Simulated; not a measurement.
# Cost against accuracy in the optics of Al2Pt

Settings are changed, step by step, from a base run on Al2Pt. The cell comes from an older database entry, whose edges can differ from later determinations, mostly by under a per cent.

Method: DFT, PBE, plane-wave PAW, default files, scalar-relativistic, independent-particle optical response without local fields.

Report form: the programs' logs are mostly left out.

The database entry behind the starting cell differs from later determinations by our own check (0.1 to 0.3 % short, probably kX units), so it need not match the best structure at ambient conditions.

### Step 1. The structure

Symmetry: Fm-3m, No. 225, cubic system. The conventional cell has a = 5.910 Å, b = 5.910 Å, c = 5.910 Å, α = 90.00°, β = 90.00°, γ = 90.00°. Pt has 8 Al at 2.56 Å nearest. Al has 4 Pt at 2.56 Å nearest. Farther neighbours are not listed.

### Step 2. Spectrum

With the density converged, the vertical transitions are summed over the zone.

input.yaml reads:

```yaml
crystal:
  lattice:
    - [0.0, 2.955, 2.955]
    - [2.955, 0.0, 2.955]
    - [2.955, 2.955, 0.0]
  atoms:
    - { symbol: Pt, position: [0.0, 0.0, 0.0] }
    - { symbol: Al, position: [0.75, 0.75, 0.75] }
    - { symbol: Al, position: [0.25, 0.25, 0.25] }
kpoints:
  mp_grid: { grid: [9, 9, 9] }
scf:
  occupations: { method: fermi_dirac, width: 0.1 }
hamiltonian:
  xc: pbe
  pseudopotentials: { kind: paw }
output:
  optics:
    e_range: [0, 20]
    de: 0.05
    sigma: 0.15
    drude_damping: 0.03
    nscf_kmesh: { grid: [12, 12, 12] }
    bands: auto
```

Run with:

```sh
> dft run input.yaml --threads 2 --pin off --max-ram 5120MiB --backend cpu --events-out ev --progress --plain --runs-dir out
```

It took 31 s on 2 threads of Intel Xeon Platinum 8259CL at 2.50GHz (Skylake/Cascade Lake), shared host; peak memory 1.1 GiB; 59 s of CPU time.

Read-outs, printed or worked out from the files:

| Property | Result |
| --- | --- |
| main peak of the optical conductivity above 1 eV, first axis | 8.466 eV |
| Drude plasma energy, first axis | 7.948 eV |
| bands summed | 61 |
| spectra valid up to | 43.15 eV |
| program's estimate of the k-sum error in Im epsilon | 0.38 % |
| electrons in the f-sum | 20.95 |

The Im ε, any direction has structure finer than the step of the table below, so its rows give means over 0.5 eV, whole bins alone (the curve runs from 0.3 to 20 eV). Peaks (eV: height): 0.90: 33.1, 4.00: 12.5.

Im ε, any direction against photon energy; means over each step:

photon energy (eV), Im ε, any direction and a bar:
```
      1.0       28.3 ##############################
      1.5        9.4 ##########
      2.0        3.8 ###
      2.5        2.5 ##
      3.0        3.5 ###
      3.5        8.9 #########
      4.0       12.3 #############
      4.5       10.9 ###########
      5.0        6.1 ######
      5.5        4.4 ####
      6.0        3.6 ###
      6.5        3.7 ###
      7.0        3.6 ###
      7.5        4.0 ####
      8.0        4.9 #####
      8.5        6.2 ######
      9.0        3.6 ###
      9.5        3.0 ###
     10.0        3.0 ###
     10.5        2.6 ##
     11.0        2.4 ##
     11.5        2.0 #
     12.0        1.7 #
     12.5        1.5 #
     13.0        1.4 #
     13.5        1.2 #
     14.0        1.1 
     14.5        0.8 
     15.0        0.8 
     15.5        0.9 
     16.0        0.8 
     16.5        0.8 
     17.0        0.7 
     17.5        0.7 
     18.0        0.7 
     18.5        0.6 
     19.0        0.7 
     19.5        0.7
```

### Step 3. One more variant

In this try the input is made faulty on purpose, to show what that does.

input.yaml, as its differences from that of step 2:

```diff
@@ -13,2 +13,3 @@
   occupations: { method: fermi_dirac, width: 0.1 }
+  max_iter: 60
 hamiltonian:
@@ -24 +25,2 @@
     bands: auto
+    NEDOS: true
```

Run time: 0.01 s. Hardware: 2 threads; peak memory 0.09 GiB.

The run ended with an error.

The program's message: “Error: YAML parse error: error: line 26 column 5: unknown field `NEDOS`, expected one of e_range, de, sigma, scheme, scissors, drude_damping, nscf_kmesh, kdotp_interpolation, bands, direct_gap_floor, …”

The change that led to it: output.optics.NEDOS = true.

The base run's input doesn't have this fault.

### Step 4. Volume, +2 %

How does the response follow a deformation of the cell?

input.yaml, as its differences from that of step 3:

```diff
@@ -2,5 +2,5 @@
   lattice:
-    - [0.0, 2.955, 2.955]
-    - [2.955, 0.0, 2.955]
-    - [2.955, 2.955, 0.0]
+    - [0.0, 2.9745701068, 2.9745701068]
+    - [2.9745701068, 0.0, 2.9745701068]
+    - [2.9745701068, 2.9745701068, 0.0]
   atoms:
@@ -13,3 +13,2 @@
   occupations: { method: fermi_dirac, width: 0.1 }
-  max_iter: 60
 hamiltonian:
@@ -25,2 +24 @@
     bands: auto
-    NEDOS: true
```

Wall time 30 s (2 threads); peak memory 1.1 GiB.

This step gave:

```
main peak of the optical conductivity above 1 eV, first axis : 8.320 eV
Drude plasma energy, first axis                              : 7.872 eV
spectra valid up to                                          : 42.64 eV
program's estimate of the k-sum error in Im epsilon          : 0.37 %
electrons in the f-sum                                       : 20.86
```

The atoms keep their fractional positions in the strained cell; they aren't relaxed.

The Im ε has structure finer than the step of the table below, so its rows give means over 0.5 eV, whole bins alone (the curve runs from 0.3 to 20 eV). Peaks (eV: height): base run 0.90: 33.1, 4.00: 12.5; volume, +2 % 0.90: 34.3, 3.90: 12.7.

The runs together. Table of Im ε by photon energy; means over each step:

```
photon energy (eV)  base run  volume, +2 %
               1.0      28.3          28.5
               1.5      9.44          9.15
               2.0      3.85          3.78
               2.5      2.53          2.58
               3.0      3.48          4.03
               3.5      8.86          10.1
               4.0      12.3          12.6
               4.5      10.9          10.0
               5.0      6.14          5.65
               5.5      4.36          4.14
               6.0      3.59          3.51
               6.5      3.70          3.76
               7.0      3.63          3.74
               7.5      3.97          4.21
               8.0      4.91          5.51
               8.5      6.23          5.56
               9.0      3.62          3.05
               9.5      3.00          3.03
              10.0      3.05          2.87
              10.5      2.62          2.55
              11.0      2.40          2.25
              11.5      1.99          1.88
              12.0      1.67          1.56
              12.5      1.47          1.40
              13.0      1.36          1.31
              13.5      1.24          1.17
              14.0      1.06         0.955
              14.5     0.831         0.800
              15.0     0.837         0.848
              15.5     0.855         0.797
              16.0     0.772         0.761
              16.5     0.774         0.762
              17.0     0.740         0.728
              17.5     0.744         0.733
              18.0     0.725         0.676
              18.5     0.648         0.654
              19.0     0.715         0.718
              19.5     0.696         0.609
```

The conductivity's main peak above 1 eV goes from 8.47 to 8.32 eV and the Drude plasma energy along the first axis goes from 7.95 to 7.87 eV, at about the same cost.

### Step 5. Denser mesh, 16×16×16

The spectrum is a sum over the zone, so the mesh is the first thing to converge.

input.yaml, the sections that differ from step 4:

```yaml
crystal:
  lattice:
    - [0.0, 2.955, 2.955]
    - [2.955, 0.0, 2.955]
    - [2.955, 2.955, 0.0]
  atoms:
    - { symbol: Pt, position: [0.0, 0.0, 0.0] }
    - { symbol: Al, position: [0.75, 0.75, 0.75] }
    - { symbol: Al, position: [0.25, 0.25, 0.25] }
output:
  optics:
    e_range: [0, 20]
    de: 0.05
    sigma: 0.15
    drude_damping: 0.03
    nscf_kmesh: { grid: [16, 16, 16] }
    bands: auto
# kpoints, scf, hamiltonian: as in step 4
```

It took 85 s on 2 threads; peak memory 1.3 GiB; 2 min of CPU time.

Numbers from this step:

| Quantity | Value |
| --- | --- |
| main peak of the optical conductivity above 1 eV, first axis | 8.466 eV |
| Drude plasma energy, first axis | 7.949 eV |
| spectra valid up to | 43.14 eV |
| program's estimate of the k-sum error in Im epsilon | 0.22 % |
| electrons in the f-sum | 20.95 |

The Im ε has structure finer than the step of the table below, so its rows give means over 0.5 eV, whole bins alone (the curve runs from 0.3 to 20 eV). Peaks (eV: height): base run 0.90: 33.1, 4.00: 12.5; denser mesh, 16×16×16 0.90: 33.2, 4.00: 12.5.

The runs together. Im ε against photon energy; means over each step:

```
photon energy (eV)  base run  denser mesh, 16×16×16
               1.0      28.3                   28.3
               1.5      9.44                   9.43
               2.0      3.85                   3.85
               2.5      2.53                   2.53
               3.0      3.48                   3.47
               3.5      8.86                   8.86
               4.0      12.3                   12.3
               4.5      10.9                   10.9
               5.0      6.14                   6.13
               5.5      4.36                   4.36
               6.0      3.59                   3.59
               6.5      3.70                   3.70
               7.0      3.63                   3.63
               7.5      3.97                   3.97
               8.0      4.91                   4.91
               8.5      6.23                   6.23
               9.0      3.62                   3.62
               9.5      3.00                   3.00
              10.0      3.05                   3.05
              10.5      2.62                   2.62
              11.0      2.40                   2.40
              11.5      1.99                   1.99
              12.0      1.67                   1.67
              12.5      1.47                   1.47
              13.0      1.36                   1.36
              13.5      1.24                   1.24
              14.0      1.06                   1.06
              14.5     0.831                  0.831
              15.0     0.837                  0.837
              15.5     0.855                  0.855
              16.0     0.772                  0.772
              16.5     0.774                  0.774
              17.0     0.740                  0.741
              17.5     0.744                  0.744
              18.0     0.725                  0.725
              18.5     0.648                  0.648
              19.0     0.715                  0.715
              19.5     0.696                  0.696
```

The conductivity's main peak above 1 eV stays at 8.47 eV and the Drude plasma energy along the first axis stays at 7.95 eV, at 2.8 times the base run's time.

### Step 6. Settings drawn wide

A setting or two is moved away from the usual value to see whether the spectrum cares.

input.yaml, the sections that differ from step 5:

```yaml
kpoints:
  mp_grid: { grid: [4, 4, 4] }
scf:
  occupations: { method: fermi_dirac, width: 0.1 }
  lower_state_search: full
output:
  optics:
    e_range: [0, 20]
    de: 0.05
    sigma: 0.15
    drude_damping: 0.03
    nscf_kmesh: { grid: [12, 12, 12] }
    bands: auto
# crystal, hamiltonian: as in step 5
```

It took 33 s on 2 threads; peak memory 1.1 GiB; 63 s of CPU time.

The run finished with changed settings (kpoints.mp_grid.grid = [4, 4, 4] and scf.lower_state_search = "full"); it serves as a test.

The conductivity's main peak above 1 eV goes from 8.47 to 8.43 eV and the Drude plasma energy along the first axis hardly moves (7.948 to 7.934 eV), at about the same cost.

The Im ε has structure finer than the step of the table below, so its rows give means over 1 eV, whole bins alone (the curve runs from 0.3 to 20 eV). Peaks (eV: height): sound run 0.9: 33.1, 4.0: 12.5; this run 0.9: 32.7, 4.0: 12.5.

The runs together. Table of Im ε by photon energy; means over each step:

```
photon energy (eV)  sound run  this run
                 1       24.3      24.2
                 2       4.25      4.25
                 3       4.12      4.19
                 4       11.8      11.9
                 5       6.68      6.64
                 6       3.71      3.73
                 7       3.72      3.80
                 8       5.12      5.29
                 9       4.02      3.97
                10       2.96      2.98
                11       2.36      2.35
                12       1.69      1.68
                13       1.36      1.36
                14       1.05      1.03
                15      0.840     0.841
                16      0.786     0.786
                17      0.748     0.748
                18      0.714     0.710
                19      0.702     0.705
```

### Step 7. Settings drawn wide

A run with unusual but legal settings.

input.yaml, the sections that differ from step 6:

```yaml
kpoints:
  mp_grid: { grid: [9, 9, 9] }
scf:
  occupations: { method: tetrahedron_uncorrected }
  initial_density: { chi_scale: 0.1 }
hamiltonian:
  xc: pbe
  pseudopotentials: { kind: paw }
  dispersion: d4
# crystal, output: as in step 6
```

Wall time 6.7 s (2 threads); peak memory 0.4 GiB.

### Step 8. Cost and result

Missteps, static runs and runs along another axis are left out of this table.

Times are for 2 threads of Intel Xeon Platinum 8259CL at 2.50GHz (Skylake/Cascade Lake), shared host. The series side by side:

```
no.                    run  Drude plasma energy, first axis (eV)  main peak of the optical conductivity above 1 eV, first axis (eV)  time  memory (GiB)
  1               spectrum                                 7.948                                                              8.466  31 s           1.1
  2           volume, +2 %                                 7.872                                                              8.320  30 s           1.1
  3  denser mesh, 16×16×16                                 7.949                                                              8.466  85 s           1.3
```

### Step 9. What came out

| Property | Result |
| --- | --- |
| main peak of the optical conductivity above 1 eV, first axis | 8.47 eV |
| Drude plasma energy, first axis | 7.95 eV |

The Drude plasma energy along the first axis changes by under 1 % in “volume, +2 %” and “denser mesh, 16×16×16”. Along x the bare Drude plasma energy is 7.9 eV; Re ε first rises through zero at 2.85 eV, far lower, because interband transitions screen the carriers. Im ε is 2.9 there, so the loss peak at that energy is weak. In the base run ε includes the program's bounded estimate of what the bands above those summed add. The carriers' damping of 0.03 eV is typed, not computed; at 0.8 eV the carriers give 12 % of Im ε along the first axis; the rest comes from the sum over bands, which at low energy also holds close bands and the noise of the mesh. Spin-orbit coupling is left out although heavy atoms are present. The Fermi-Dirac width of 0.1 eV acts as an electron temperature of 1200 K in the carriers' term.

[Logs are printed without paths, hosts, clocks, repeated set-up lines and the standing remarks that a program may print on its own settings, such as how far it seeks lower states.]

[Hosts, paths, dates, database ids (printed as entryN), source tags and the programs' standing remarks are cut or masked in the printed files.]
